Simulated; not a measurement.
# Hf (P6_3/mmc, 2 atoms in the cell): in-plane stress against strain, fitted and tested on a withheld row

System: Hf (P6_3/mmc, 2 atoms in the cell), 2 Hf in the cell. From the study “Hf (P6_3/mmc, 2 atoms in the cell): modes against biaxial strain in the (0001) plane, that of a and b”.

Method: DFT LDA, scalar-relativistic, plane waves, PAW; PAW set soft_1. Settings shared by all rows: cutoff 420 eV, 15×15×8 k-mesh. Spin-orbit coupling is left out, which can matter for the heavy elements here. The PAW files were made for PBE; the program adapts parts of them to the functional of the run, but their partial waves stay those of PBE, an approximation that was not tested in this session. Only the zone centre was solved, so an instability at another wavevector cannot show here.

Stress is positive in compression; energies are extrapolated to zero smearing, and E0 is that at rest; the edges not held and the atoms are relaxed in each cell; all runs use 15×15×8 k points and Methfessel-Paxton smearing of 0.2 eV.

Results; the value marked ? is withheld:

```csv
strain (%),in-plane stress (GPa)
-4,8.39
-3,6.39
-2,4.31
-1,2.15
0,0.00
1,-2.08
2,-4.07
3,?
4,-7.64
```

Fit the rows given and predict the in-plane stress at strain = 3 %.

**Law.** Hooke's law makes the stress proportional to the strain at first, and higher-order elasticity bends the line, so a cubic is fitted; stress is positive in compression. In symbols, σ = c0 + c1 x + c2 x² + c3 x³, x in %, with in-plane stress in GPa.

**Fit.** Least squares on 8 rows gives c0 = 0.015341, c1 = -2.1246, c2 = 0.022691 and c3 = 0.0075532.

| strain (%) | computed | fit | computed − fit |
| --- | --- | --- | --- |
| -4 | 8.39 | 8.393 | -0.003 |
| -3 | 6.39 | 6.389 | 0.001 |
| -2 | 4.31 | 4.295 | 0.015 |
| -1 | 2.15 | 2.155 | -0.005 |
| 0 | 0.00 | 0.015 | -0.015 |
| 1 | -2.08 | -2.079 | -0.001 |
| 2 | -4.07 | -4.083 | 0.013 |
| 4 | -7.64 | -7.637 | -0.003 |

The slope at zero strain gives a biaxial modulus of −100 c1 = 212 GPa in the (0001) plane, that of a and b.

**Prediction.** At strain = 3 % the law predicts -5.950 GPa. The computed value is -5.94 GPa, 0.010 above the prediction (0.2 % of it). The row lies between fitted rows, so this is an interpolation. The miss is about equal to the rms residual of the fit, 0.009.

Wall times in the study that this comes from, which may hold more runs than are used here (LDA, Hf, 2 atoms, k-mesh 15×15×8, cutoff 420 eV), all on 4 threads of Arm Neoverse V1, shared host:

| run | runs | wall time |
| --- | --- | --- |
| cell relaxation | 10 | 11 to 17 s each |
| DFPT phonons | 9 | 34 to 36 s each |

[Logs are printed without paths, hosts, clocks, repeated set-up lines and the standing remarks that a program may print on its own settings, such as how far it seeks lower states.]

[Hosts, paths, dates, database ids (printed as entryN), source tags and the programs' standing remarks are cut or masked in the printed files.]
